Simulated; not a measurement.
# Optical response of a layer of TiBr (model structure)

Aim: how much light one layer of TiBr (model structure) absorbs, and at which energies. The structure is a model built here, which may or may not match a known phase.

Method: DFT, PBE, plane-wave PAW, default files, scalar-relativistic, independent-particle optical response without local fields.

**1. Starting point**

The cell holds 4 atoms: 2 Br and 2 Ti. Its edges and angles: a = 3.296 Å, b = 3.296 Å, c = 35.902 Å, α = 90.0°, β = 90.0°, γ = 120.0°. All Zr replaced by Ti in a single layer of ZrBr. Vacuum lies along c. The height across the vacuum is the one that the program set for its solve, not the one typed.

**2. Relaxation**

The structure was built or cut out here, so it is relaxed before any spectrum is computed.

This step: DFT, PBE, plane-wave PAW, default files, scalar-relativistic, relaxation.

Input file input.yaml:

```yaml
crystal:
  lattice:
    - [3.29630503, 0.0, 0.0]
    - [-1.64815252, 2.85468389, 0.0]
    - [0.0, 0.0, 22.34130055]
  atoms:
    - { symbol: Br, position: [0.0, 0.0, 0.3645758] }
    - { symbol: Br, position: [0.33333333, 0.66666667, 0.6354242] }
    - { symbol: Ti, position: [0.0, 0.0, 0.55268295] }
    - { symbol: Ti, position: [0.33333333, 0.66666667, 0.44731705] }
  periodic: [true, true, false]
kpoints:
  mp_grid: { grid: [9, 9, 1] }
scf:
  occupations: { method: fermi_dirac, width: 0.05 }
hamiltonian:
  xc: pbe
  pseudopotentials: { kind: paw }
output:
  forces: true
  stress: true
relax:
  f_tol: 0.02
  max_steps: 50
  cell: {}
```

On the command line:

```sh
$ dft run input.yaml --threads 4 --pin off --max-ram 8192MiB --backend cpu --events-out ev --progress --plain --runs-dir out
```

Numbers of over 12 decimals in the logs are rounded to 6 here.

The log of the run:

```text
Warning: crystal.periodic: the lattice vector that does not repeat stood 0.000° off the slab's normal, 22.341 Å along it as the deck builds it. The run solves the slab on a vector along the normal, 35.902 Å long, with every atom where it was (on the deck's vector they left 16.29 Å outside them, and the widest stretch free of ions among them is 2.35 Å). A fractional position that the run reports is one of the run's ce [...]
crystal.periodic: the lattice vector that does not repeat stood 0.000° off the slab's normal, 22.341 Å along it as the deck builds it. The run solves the slab on a vector along the normal, 35.902 Å long, with every atom where it was (on the deck's vector they left 16.29 Å outside them, and the widest stretch free of ions among them is 2.35 Å). A fractional position that the run reports is one of the run's cell, which [...]
Engine: dft, x86_64-unknown-linux-gnu
Pseudopotentials: kind: paw
Pseudopotential: Br, paw, valence charge 7, recommended cutoff 420 eV (normal), Br.paw
Pseudopotential: Ti, paw, valence charge 12, recommended cutoff 420 eV (normal), Ti.paw
Functional definition: PBE
  parameter kappa = 0.804
  parameter beta = 0.066725
  exchange = pbe_x(kappa = kappa, mu = beta*pi^2/3)
  correlation = pbe_c(beta = beta)
Crystal: 4 atoms, lattice volume = 337.837 Å³
Basis set: ecut = 420 eV, 6707 PW (Γ), exchange–correlation on 48×48×480 points (8 copies of the dense FFT grid, shifted against one another)
Bands: 23, of which v1, the nominal top of the filled ones, is band 19 counted from 1 (18 counted from 0)
Symmetry: 12 space group operations
Space group: P-3m1 (ITA 164), of the structure as read, at distance tolerance 7.0e-5 Å
k-points: 12 of 81
Non-local potential: Br, projectors of the file, l = 0: 2, l = 1: 2, l = 2: 2
Non-local potential: Ti, projectors of the file, l = 0: 3, l = 1: 2, l = 2: 3, l = 3: 1
PAW form: soft (Blöchl's): semilocal exchange-correlation on the pseudo side does not see the compensation charge
PAW one-centre angular grid: Br, 110 points (default); XC on 64 Gauss nodes
PAW one-centre angular grid: Ti, 590 points (default); XC on 64 Gauss nodes
Initial density: superposition of atomic densities (neutral atoms: chi_scale 0, normalization atom), corrected by the library's trained network
Initial wavefunctions: pseudopotential atomic-orbital guess
Functional: x = pbe(κ = 0.804, μ = 0.219515), c = pbe(β = 0.066725)
SCF iter   1: F=—  HF=-10568.554820 eV  |F-HF|=—  |Δ(HF+E_count)|=         —  Δρ=2.34e-3  dr2=3.82e-2  ethr=1.77e-3  ⟨swp⟩=10.3  Hψ=1704  notcnv=0
preconditioner: auto → LDOS  [metal: Δε(μ)=0.043 eV  Ē_g=6.830 eV  σ=0.050 eV  W_gap=0.21  n_scr=20 (ndim 8)  ℏωp=9.5 eV  f_vac=0.724  D(μ)=3.59/eV (n_scr^D=14)  β→1.0]
SCF iter   2: F=—  HF=-10568.570646 eV  |F-HF|=—  |Δ(HF+E_count)|=   1.58e-2  Δρ=2.38e-3  dr2=1.08e-1  ethr=1.00e-4  ⟨swp⟩=3.5  Hψ=802  notcnv=0
SCF iter   3: F=—  HF=-10568.553825 eV  |F-HF|=—  |Δ(HF+E_count)|=   1.68e-2  Δρ=3.72e-4  dr2=1.92e-3  ethr=1.00e-4  ⟨swp⟩=2.1  Hψ=428  notcnv=0
SCF iter   4: F=—  HF=-10568.553663 eV  |F-HF|=—  |Δ(HF+E_count)|=   1.61e-4  Δρ=1.24e-4  dr2=4.20e-5  ethr=5.06e-6  ⟨swp⟩=3.0  Hψ=507  notcnv=0
SCF iter   5: F=—  HF=-10568.553602 eV  |F-HF|=—  |Δ(HF+E_count)|=   6.10e-5  Δρ=3.44e-5  dr2=5.02e-6  ethr=1.10e-7  ⟨swp⟩=3.2  Hψ=608  notcnv=0
SCF iter   6: F=—  HF=-10568.553603 eV  |F-HF|=—  |Δ(HF+E_count)|=   9.75e-7  Δρ=9.75e-6  dr2=3.14e-7  ethr=1.32e-8  ⟨swp⟩=3.1  Hψ=546  notcnv=0
SCF iter   7: F=-10568.553604 eV  HF=-10568.553604 eV  |F-HF|=5.45e-8  |Δ(HF+E_count)|=   4.10e-7  Δρ=2.82e-6  dr2=2.97e-8  ethr=2.63e-10  ⟨swp⟩=7.2  Hψ=1391  notcnv=0
SCF 1 converged in 7 iterations: F = -10568.553604 eV  dr2 = 2.97e-8
  greatest PAW one-centre occupation: 0.999 electrons in one spin orbital (limit 2), on the Ti atom at site 3 (counted from 0), in its partial waves of l = 0
relax step   1: F+E_penalty+E_count = -10568.55360375 eV  Δ(F+E_penalty+E_count) = +0.000e0 eV  max|allowed force component| = 4.328e-1 eV/Å  Δτ_max = 0.0000 Å  P = -0.587 N/m  Ω = 337.837 Å³  fix = [c, alpha, beta]  reactions: c -0.000 N/m  (7 SCF iters, dr2 threshold 1.00e-7 eV, accepted)
Crystal: 4 atoms, lattice volume = 337.555 Å³
Initial density: handed on by an earlier stage of this run
Initial wavefunctions: those handed on with the density
iter 1 solved again at ethr=8.93e-4 eV; its pass at ethr=3.10e-3 eV (dr2=3.39e-1 eV) is discarded
SCF iter   1: F=—  HF=-10568.569571 eV  |F-HF|=—  |Δ(HF+E_count)|=         —  Δρ=7.53e-3  dr2=3.47e-1  ethr=8.93e-4  ⟨swp⟩=1.9  Hψ=2339  notcnv=0
preconditioner: auto → LDOS  [metal: Δε(μ)=0.080 eV  Ē_g=6.590 eV  σ=0.050 eV  W_gap=0.37  n_scr=20 (ndim 8)  ℏωp=9.5 eV  f_vac=0.737  D(μ)=2.79/eV (n_scr^D=12)  β→1.0]
SCF iter   2: F=—  HF=-10568.594069 eV  |F-HF|=—  |Δ(HF+E_count)|=   2.45e-2  Δρ=5.30e-3  dr2=4.46e-1  ethr=8.93e-4  ⟨swp⟩=4.2  Hψ=558  notcnv=0
SCF iter   3: F=—  HF=-10568.534131 eV  |F-HF|=—  |Δ(HF+E_count)|=   5.99e-2  Δρ=1.56e-3  dr2=3.84e-2  ethr=8.93e-4  ⟨swp⟩=2.8  Hψ=566  notcnv=0
SCF iter   4: F=—  HF=-10568.528925 eV  |F-HF|=—  |Δ(HF+E_count)|=   5.21e-3  Δρ=3.98e-4  dr2=4.53e-4  ethr=1.01e-4  ⟨swp⟩=2.9  Hψ=496  notcnv=0
SCF iter   5: F=—  HF=-10568.529147 eV  |F-HF|=—  |Δ(HF+E_count)|=   2.22e-4  Δρ=1.10e-4  dr2=3.84e-5  ethr=1.19e-6  ⟨swp⟩=3.3  Hψ=590  notcnv=0
SCF iter   6: F=—  HF=-10568.529134 eV  |F-HF|=—  |Δ(HF+E_count)|=   1.33e-5  Δρ=2.53e-5  dr2=3.59e-6  ethr=1.01e-7  ⟨swp⟩=3.0  Hψ=523  notcnv=0
SCF iter   7: F=-10568.529136 eV  HF=-10568.529136 eV  |F-HF|=1.52e-7  |Δ(HF+E_count)|=   2.04e-6  Δρ=7.42e-6  dr2=1.76e-7  ethr=1.05e-9  ⟨swp⟩=7.9  Hψ=1424  notcnv=0
SCF 2 converged in 7 iterations: F = -10568.529136 eV  dr2 = 1.76e-7
relax step   2: F+E_penalty+E_count = -10568.52913616 eV  Δ(F+E_penalty+E_count) = +2.447e-2 eV  max|allowed force component| = 1.470e0 eV/Å  Δτ_max = 0.1950 Å  P = +1.009 N/m  Ω = 337.555 Å³  energy of the carried Pulay correction = +6.296e-6 eV  fix = [c, alpha, beta]  (7 SCF iters, dr2 threshold 4.00e-7 eV, rejected (line search))
Crystal: 4 atoms, lattice volume = 340.156 Å³
Basis set: ecut = 420 eV, 6731 PW (Γ), exchange–correlation on 48×48×480 points (8 copies of the dense FFT grid, shifted against one another)
iter 1 solved again at ethr=2.57e-4 eV; its pass at ethr=3.10e-3 eV (dr2=9.76e-2 eV) is discarded
SCF iter   1: F=—  HF=-10568.652963 eV  |F-HF|=—  |Δ(HF+E_count)|=         —  Δρ=4.55e-3  dr2=9.34e-2  ethr=2.57e-4  ⟨swp⟩=2.6  Hψ=2350  notcnv=0
preconditioner: auto → LDOS  [metal: Δε(μ)=0.046 eV  Ē_g=7.027 eV  σ=0.050 eV  W_gap=0.22  n_scr=20 (ndim 8)  ℏωp=9.4 eV  f_vac=0.729  D(μ)=3.71/eV (n_scr^D=16)  β→1.0]
SCF iter   2: F=—  HF=-10568.643140 eV  |F-HF|=—  |Δ(HF+E_count)|=   9.82e-3  Δρ=1.62e-3  dr2=1.77e-2  ethr=2.46e-4  ⟨swp⟩=3.8  Hψ=552  notcnv=0
SCF iter   3: F=—  HF=-10568.643416 eV  |F-HF|=—  |Δ(HF+E_count)|=   2.76e-4  Δρ=7.91e-4  dr2=1.05e-2  ethr=4.65e-5  ⟨swp⟩=2.6  Hψ=585  notcnv=0
SCF iter   4: F=—  HF=-10568.642202 eV  |F-HF|=—  |Δ(HF+E_count)|=   1.21e-3  Δρ=3.68e-4  dr2=1.21e-3  ethr=2.77e-5  ⟨swp⟩=2.1  Hψ=367  notcnv=0
SCF iter   5: F=—  HF=-10568.642092 eV  |F-HF|=—  |Δ(HF+E_count)|=   1.10e-4  Δρ=9.50e-5  dr2=9.85e-5  ethr=3.17e-6  ⟨swp⟩=2.3  Hψ=440  notcnv=0
SCF iter   6: F=—  HF=-10568.642143 eV  |F-HF|=—  |Δ(HF+E_count)|=   5.03e-5  Δρ=1.97e-5  dr2=1.34e-6  ethr=2.59e-7  ⟨swp⟩=3.0  Hψ=486  notcnv=0
SCF iter   7: F=—  HF=-10568.642095 eV  |F-HF|=—  |Δ(HF+E_count)|=   4.72e-5  Δρ=8.06e-6  dr2=1.94e-7  ethr=3.53e-9  ⟨swp⟩=3.2  Hψ=605  notcnv=0
SCF iter   8: F=—  HF=-10568.642095 eV  |F-HF|=—  |Δ(HF+E_count)|=   2.06e-7  Δρ=2.00e-6  dr2=2.28e-8  ethr=5.10e-10  ⟨swp⟩=3.0  Hψ=548  notcnv=0
SCF iter   9: F=—  HF=-10568.642096 eV  |F-HF|=—  |Δ(HF+E_count)|=   2.80e-8  Δρ=4.20e-7  dr2=5.38e-10  ethr=5.99e-11  ⟨swp⟩=3.2  Hψ=533  notcnv=0
SCF iter  10: F=—  HF=-10568.642096 eV  |F-HF|=—  |Δ(HF+E_count)|=   2.95e-9  Δρ=1.11e-7  dr2=3.45e-11  ethr=1.41e-12  ⟨swp⟩=4.1  Hψ=711  notcnv=0
SCF iter  11: F=-10568.642096 eV  HF=-10568.642096 eV  |F-HF|=3.40e-10  |Δ(HF+E_count)|=   1.28e-9  Δρ=2.69e-8  dr2=2.36e-12  ethr=1.00e-12  ⟨swp⟩=9.2  Hψ=1796  notcnv=0
SCF 3 converged in 11 iterations: F = -10568.642096 eV  dr2 = 2.36e-12
relax step   3: F+E_penalty+E_count = -10568.64209553 eV  Δ(F+E_penalty+E_count) = -8.849e-2 eV  max|allowed force component| = 1.817e-1 eV/Å  Δτ_max = 0.0969 Å  P = -0.390 N/m  Ω = 340.156 Å³  energy of the carried Pulay correction = -5.164e-5 eV  fix = [c, alpha, beta]  reactions: c -0.000 N/m  (11 SCF iters, accepted)
[...]
relax step   4: F+E_penalty+E_count = -10568.65010615 eV  Δ(F+E_penalty+E_count) = -8.011e-3 eV  max|allowed force component| = 5.585e-2 eV/Å  Δτ_max = 0.0402 Å  P = +0.128 N/m  Ω = 339.383 Å³  energy of the carried Pulay correction = -3.446e-5 eV  fix = [c, alpha, beta]  reactions: c +0.000 N/m  (6 SCF iters, dr2 threshold 4.00e-7 eV, accepted)
[...]
relax step   5: F+E_penalty+E_count = -10568.65055018 eV  Δ(F+E_penalty+E_count) = -4.440e-4 eV  max|allowed force component| = 1.650e-3 eV/Å  Δτ_max = 0.0067 Å  P = +0.022 N/m  Ω = 339.597 Å³  energy of the carried Pulay correction = -3.923e-5 eV  fix = [c, alpha, beta]  reactions: c +0.000 N/m  (5 SCF iters, dr2 threshold 1.95e-7 eV, accepted)
Initial wavefunctions: pseudopotential atomic-orbital guess (no wavefunctions were taken with the density)
iter 1 solved again at ethr=2.45e-7 eV; its pass at ethr=3.10e-3 eV (dr2=9.32e-5 eV) is discarded
SCF iter   1: F=—  HF=-10568.650123 eV  |F-HF|=—  |Δ(HF+E_count)|=         —  Δρ=3.99e-5  dr2=1.75e-7  ethr=2.45e-7  ⟨swp⟩=6.8  Hψ=3016  notcnv=0
preconditioner: auto → LDOS  [metal: Δε(μ)=0.070 eV  Ē_g=6.899 eV  σ=0.050 eV  W_gap=0.32  n_scr=20 (ndim 8)  ℏωp=9.5 eV  f_vac=0.732  D(μ)=3.44/eV (n_scr^D=14)  β→1.0]
SCF iter   2: F=—  HF=-10568.650588 eV  |F-HF|=—  |Δ(HF+E_count)|=   4.64e-4  Δρ=2.70e-6  dr2=7.79e-8  ethr=4.59e-10  ⟨swp⟩=4.8  Hψ=920  notcnv=0
SCF iter   3: F=—  HF=-10568.650586 eV  |F-HF|=—  |Δ(HF+E_count)|=   1.97e-6  Δρ=2.11e-6  dr2=7.45e-8  ethr=2.05e-10  ⟨swp⟩=2.8  Hψ=464  notcnv=0
SCF iter   4: F=—  HF=-10568.650587 eV  |F-HF|=—  |Δ(HF+E_count)|=   1.59e-6  Δρ=6.68e-7  dr2=4.08e-9  ethr=1.96e-10  ⟨swp⟩=2.7  Hψ=401  notcnv=0
SCF iter   5: F=—  HF=-10568.650587 eV  |F-HF|=—  |Δ(HF+E_count)|=   3.28e-7  Δρ=2.27e-7  dr2=6.67e-10  ethr=1.07e-11  ⟨swp⟩=3.0  Hψ=495  notcnv=0
SCF iter   6: F=—  HF=-10568.650588 eV  |F-HF|=—  |Δ(HF+E_count)|=   4.44e-8  Δρ=5.50e-8  dr2=1.90e-11  ethr=1.75e-12  ⟨swp⟩=2.7  Hψ=456  notcnv=0
SCF iter   7: F=-10568.650588 eV  HF=-10568.650588 eV  |F-HF|=1.31e-9  |Δ(HF+E_count)|=   4.69e-9  Δρ=1.06e-8  dr2=6.67e-13  ethr=1.00e-12  ⟨swp⟩=9.6  Hψ=1816  notcnv=0
SCF 6 converged in 7 iterations: F = -10568.650588 eV  dr2 = 6.67e-13
relax step   6: F+E_penalty+E_count = -10568.65058754 eV  Δ(F+E_penalty+E_count) = -3.736e-5 eV  max|allowed force component| = 1.731e-3 eV/Å  Δτ_max = 0.0000 Å  P = +0.022 N/m  Ω = 339.597 Å³  fix = [c, alpha, beta]  reactions: c +0.000 N/m  stress off target by 2.17e-2 N/m on what of the cell is left free  SCF on the basis re-selected at this cell (its energy is not comparable with the rows above)  (7 SCF iters)
basis re-selected at this cell: Δ(F+E_penalty+E_count) = -3.736e-5 eV, ΔP = -0.000 N/m vs the last step (what re-selecting the basis moved, of the pressure what is left beyond the Pulay correction that the steps carried, after the strain that the cell walked since its last selection, with what the two solves' SCF thresholds leave and, on support functions, any second-order correction that the steps lacked; it is no m [...]
SCF converged after 7 iterations
Free energy (F): -10568.650588 eV
Harris-Foulkes:  -10568.650588 eV  (|F-HF|=1.31e-9)
Internal energy: -10568.623991 eV  (E = F + TS)
E sigma→0 (E₀):  -10568.637289 eV
Entropy (-TS):   -0.026597 eV (-6.649 meV/atom)
Fermi energy:    -4.087347 eV
--- Per-component energies (eV) ---
  E_band       = -915.796754
  E_kinetic    = 810.286758
  E_local      = -94096.072236  (includes V_loc(G=0)·N_el)
  E_nonlocal   = 158.172005
  E_hartree    = 46513.476507
  E_xc         = -723.558782
  E_vxc        = -450.654383  (∫ρ·V_xc dr)
  E_paw        = -6588.434521  (= ΣΔE_a)
  E_vpaw       = -364.482269  (= ΣTr[D̂ρ^β])
  E_aug_tail   = 0.000253  (compensation charges beyond the density's cutoff)
  E_ewald      = 43357.506026
  E_smearing   = -0.026597  (= −TS)
  E_closure    = -0.000000  (closes the sum)
  Σ components = -10568.650588   (vs F -10568.650588, Δ=0.00e0)
--- Forces (eV/Å), atoms counted from 1 ---
  atom   1  Br     0.00000000    -0.00000000     0.00173066
  atom   2  Br     0.00000000     0.00000000    -0.00173066
  atom   3  Ti     0.00000000     0.00000000     0.00087746
  atom   4  Ti    -0.00000000    -0.00000000    -0.00087746
  max |Σ_I F_I| component: 1.62e-17 eV/Å
--- 2D stress c σ (N/m, compression-positive) ---
        0.021705       0.000000       0.000000
        0.000000       0.021705       0.000000
        0.000000       0.000000       0.000000
  P = ½ c Tr σ = 0.0217 N/m
--- Relaxed structure (5 steps of the walk, 4 accepted, 1 SCFs on fresh bases) ---
  F+E_penalty+E_count = -10568.65058754 eV   max|allowed force component| = 1.731e-3 eV/Å   (the final SCF, on the basis selected at the relaxed cell)
  cell:  # Å, volume = 339.5972 Å³
    - [3.304883, 2.8942638357781575e-9, 0]
    - [-1.652442, 2.862113, 0]
    - [0, 0, 35.902211]
  atoms:
    - { symbol: Br, position: [-2.0193729867275837e-17, -2.650967213609587e-17, 0.230500] }
    - { symbol: Br, position: [0.333333, 0.666667, 0.391782] }
    - { symbol: Ti, position: [-1.7418119049690062e-17, -2.0958450496714134e-17, 0.341592] }
    - { symbol: Ti, position: [0.333333, 0.666667, 0.280690] }
```

It took 6.6 s on 4 threads of Intel Xeon 6975P-C (Granite Rapids), shared host; peak memory 0.72 GiB; 23 s of CPU time.

With the open boundary the program solves in a cell lengthened to 35.9 Å along the normal; volumes below are of that cell.

Step by step:

```csv
step,energy less that of the first step (eV),largest force component (eV/Å),volume (Å³)
1,0.0000,0.4328,337.84
2,0.0245,1.4698,337.55
3,-0.0885,0.1817,340.16
4,-0.0965,0.0558,339.38
5,-0.0969,0.0016,339.60
6*,-0.0970,0.0017,339.60
```

Relaxation steps marked * repeat the geometry before them on a plane-wave basis chosen anew for their cell, so energy and pressure can jump there. Relaxation step 2 was tried and not accepted.

The run keeps the 12 symmetry operations that it works with, so distortions that break them were not tested.

```csv
cell as run,before,after,change
a (Å),3.296,3.305,+0.3 %
b (Å),3.296,3.305,+0.3 %
```

The atoms that moved most (Å, along periodic axes as changes of fractional coordinates times the final cell, across vacuum about the mean position):

```csv
atom,dx,dy,dz,length
Br1,0.000,0.000,0.130,0.130
Br2,0.000,0.000,-0.130,0.130
Ti3,0.000,0.000,-0.084,0.084
Ti4,0.000,0.000,0.084,0.084
```

The relaxation ends with a largest force component of 0.0017 eV/Å.

**3. Ground state and bands**

The self-consistent density comes first; it also tells whether there is a gap, which decides the occupations and the need for a Drude term.

This step: DFT, PBE, plane-wave PAW, default files, scalar-relativistic, ground state.

The cell differs from the one that the last finished run ended in (c 35.902 → 20.790 Å).

Input file input.yaml:

```yaml
crystal:
  lattice:
    - [3.3048834522, 2.9e-09, 0.0]
    - [-1.6524417286, 2.8621130247, 0.0]
    - [0.0, 0.0, 20.79]
  atoms:
    - { symbol: Br, position: [0.0, 0.0, 0.3607413016] }
    - { symbol: Br, position: [0.3333333333, 0.6666666667, 0.6392586984] }
    - { symbol: Ti, position: [0.0, 0.0, 0.5525860815] }
    - { symbol: Ti, position: [0.3333333333, 0.6666666667, 0.4474139185] }
kpoints:
  mp_grid: { grid: [9, 9, 1] }
  band_path:
    path:
      - [0.0, 0.0, 0.0]
      - [0.5, 0.0, 0.0]
      - [0.33333333, 0.33333333, 0.0]
      - [0.0, 0.0, 0.0]
    npoints: 20
scf:
  occupations: { method: fermi_dirac, width: 0.05 }
  n_extra_bands: 8
hamiltonian:
  xc: pbe
  pseudopotentials: { kind: paw }
output:
  forces: true
  stress: true
  populations: true
  write_bands: true
```

The log of the run:

```text
[...]
Crystal: 4 atoms, lattice volume = 196.652 Å³
Basis set: ecut = 420 eV, 3885 PW (Γ), exchange–correlation on 48×48×288 points (8 copies of the dense FFT grid, shifted against one another)
Bands: 27, of which v1, the nominal top of the filled ones, is band 19 counted from 1 (18 counted from 0)
Symmetry: 12 space group operations
[...]
k-points: 12 of 81
[...]
SCF iter   1: F=—  HF=-10568.652607 eV  |F-HF|=—  |Δ(HF+E_count)|=         —  Δρ=3.17e-3  dr2=5.46e-2  ethr=1.77e-3  ⟨swp⟩=9.1  Hψ=1805  notcnv=0
[...]
SCF iter   7: F=-10568.650595 eV  HF=-10568.650595 eV  |F-HF|=1.26e-8  |Δ(HF+E_count)|=   8.77e-8  Δρ=2.84e-6  dr2=2.33e-8  ethr=2.63e-10  ⟨swp⟩=9.8  Hψ=1463  notcnv=0
SCF 1 converged in 7 iterations: F = -10568.650595 eV  dr2 = 2.33e-8
[...]
NSCF: frozen V_eff on 61 k-points
SCF converged after 7 iterations
Free energy (F): -10568.650595 eV
[...]
Internal energy: -10568.623999 eV  (E = F + TS)
E sigma→0 (E₀):  -10568.637297 eV
Entropy (-TS):   -0.026596 eV (-6.649 meV/atom)
Fermi energy:    1.846352 eV
[...]
--- Forces (eV/Å), atoms counted from 1 ---
  atom   1  Br     0.00000000    -0.00000000     0.00177690
  atom   2  Br    -0.00000000     0.00000000    -0.00177690
  atom   3  Ti     0.00000000     0.00000000     0.00089795
  atom   4  Ti     0.00000000    -0.00000000    -0.00089795
  max |Σ_I F_I| component: 1.16e-17 eV/Å
--- Stress (GPa, compression-positive) ---
        0.010313       0.000000      -0.000000
        0.000000       0.010313       0.000000
       -0.000000       0.000000      -0.006921
  P = ⅓ Tr σ = 0.0046 GPa (0.046 kbar)
--- Band table (eV; the first three rows and the last of 12) ---
  k-point 0: bands = [... 15 lower, -0.5059, -0.4009, 0.7170, 2.0271, 2.0271, 2.6224, 2.6224, 2.6390, ... 4 higher]
  k-point 1: bands = [... 15 lower, -0.6497, -0.1957, 0.8229, 1.9050, 2.0643, 2.2022, 2.7193, 2.9017, ... 4 higher]
  k-point 2: bands = [... 15 lower, -0.9957, -0.1100, 0.9914, 1.6132, 1.9078, 2.2487, 3.0019, 3.1052, ... 4 higher]
  k-point 11: bands = [... 15 lower, -2.7432, 0.4956, 1.1667, 1.1667, 2.4672, 2.6338, 3.7807, 3.7807, ... 4 higher]
--- Löwdin populations: 4 sites ---
  site symbol       q [e]
     0     Br      7.1707
     1     Br      7.1707
     2     Ti     11.6502
     3     Ti     11.6502
  spilling = 0.009426 (of n_electrons = 38.000000)
```

Wall time 1.8 s (4 threads); peak memory 0.59 GiB; 6 s of CPU time.

The column dr2 measures how far the density is from self-consistency, as an energy; F and HF (Harris–Foulkes) agree once it is small.

This step gave:

```
free energy         : -10568.6506 eV
Fermi energy        : 1.846 eV
electrons           : 38
symmetry operations : 12
gap on the path     : 0 eV
```

There are states at the Fermi level within the smearing, so the occupations stay smeared and the carriers get a Drude term.

Electronic bands along the path, in eV, zero at the Fermi level; # counts the bands kept:

```csv
point,#6,#7,#8,#9,#10,#11,#12,#13
Γ,-2.35,-2.25,-1.13,0.18,0.18,0.78,0.78,0.79
halfway,-2.94,-1.93,-0.86,-0.32,0.07,0.47,1.25,1.35
M,-3.40,-1.32,-1.19,-1.08,0.58,0.82,2.00,2.08
halfway,-4.41,-1.35,-0.88,-0.86,0.67,0.69,1.91,2.05
K,-4.59,-1.35,-0.68,-0.68,0.62,0.79,1.93,1.93
halfway,-3.46,-1.82,-0.73,-0.36,0.03,0.51,1.25,1.47
Γ,-2.35,-2.25,-1.13,0.18,0.18,0.78,0.78,0.79
```

(Continued in part 2 of 2.)

[Logs are printed without paths, hosts, clocks, repeated set-up lines and the standing remarks that a program may print on its own settings, such as how far it seeks lower states.]

[Hosts, paths, dates, database ids (printed as entryN), source tags and the programs' standing remarks are cut or masked in the printed files.]
